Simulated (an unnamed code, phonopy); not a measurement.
## WC (Qusongite): optical frequency at Gamma without the LO-TO term, mode 5 against V/V0, fitted and tested on a withheld row

System: WC (Qusongite), 1 W and 1 C in the cell, space group P-6m2. Cell as run: a = 2.899, b = 2.899, c = 2.828 Å, angles 90.0, 90.0, 120.0°, 2 atoms. From the study “WC (Qusongite, P-6m2): a volume series of phonon spectra”.

Method: DFT PBEsol, scalar-relativistic, plane waves, PAW; PAW set soft_1 (unnamed code). Settings shared by all rows: cutoff 420 eV. The q-mesh is coarse, and the expansion can converge slowly with it.

Results; the value marked ? is withheld:

| V/V0 | optical frequency at Gamma without the LO-TO term, mode 5 (cm⁻¹) |
| --- | --- |
| 0.97 | 646.70 |
| 0.985 | 631.24 |
| 1 | 616.28 |
| 1.015 | 601.77 |
| 1.03 | ? |
| 1.05 | 569.55 |

**Question.** Fit the rows given and predict the optical frequency at Gamma without the LO-TO term, mode 5 at V/V0 = 1.03.

**Law.** A mode with a constant Grüneisen parameter γ obeys ln ω = const − γ ln V, a straight line in u = ln(V/1.015). In symbols, ln ω = c0 + c1 u, with optical frequency at Gamma without the LO-TO term, mode 5 in cm⁻¹.

**Fit.** Least squares on 5 rows: the means are -0.0112674 for u and 6.4176 for ln ω; the sums about the means are Sxx = 0.00369282 and Sxy = -0.00592435. So c1 = Sxy/Sxx = -1.6043 and c0 = 6.4176 − c1 × (-0.0112674) = 6.39952.

| V/V0 | u | ln ω | computed | fit | computed − fit |
| --- | --- | --- | --- | --- | --- |
| 0.97 | -0.045348 | 6.4719 | 646.70 | 646.952 | -0.252 |
| 0.985 | -0.030002 | 6.4477 | 631.24 | 631.219 | 0.021 |
| 1 | -0.014889 | 6.4237 | 616.28 | 616.098 | 0.182 |
| 1.015 | 0 | 6.3999 | 601.77 | 601.556 | 0.214 |
| 1.05 | 0.033902 | 6.3448 | 569.55 | 569.712 | -0.162 |

The slope gives γ = −c1 = 1.6: the frequency falls as the cell expands.

**Prediction.** At V/V0 = 1.03, u = 0.01467, the fit gives ln ω = 6.3760, so the law predicts 587.564 cm⁻¹. The computed value is 587.71 cm⁻¹, 0.146 above the prediction (under 0.1 % of it). The row lies between fitted rows, so this is an interpolation.

Measured cost of this study's runs, whether or not they are used above (unnamed code, PBEsol, WC, 2 atoms, cutoff 420 eV), all on 1 × NVIDIA GB200 (shared by up to 2 runs) with 18 threads of Arm Neoverse V2, shared host:

| run | k-mesh | q-mesh | runs | wall time |
| --- | --- | --- | --- | --- |
| SCF | 9×9×6 | – | 1 | 1.6 s |
| cell relaxation | 18×18×14 | – | 1 | 5.8 s |
| cell relaxation | 18×18×16 | – | 6 | 4.1 to 7.8 s each |
| DFPT phonons | 18×18×16 | 3×3×4 | 6 | 7.4 to 12 s each |

[Hosts, paths, dates, database ids (printed as entryN), source tags and the programs' standing remarks are cut or masked in the printed files.]

[A step with changed settings may run another functional than the one named; its input shows which.]
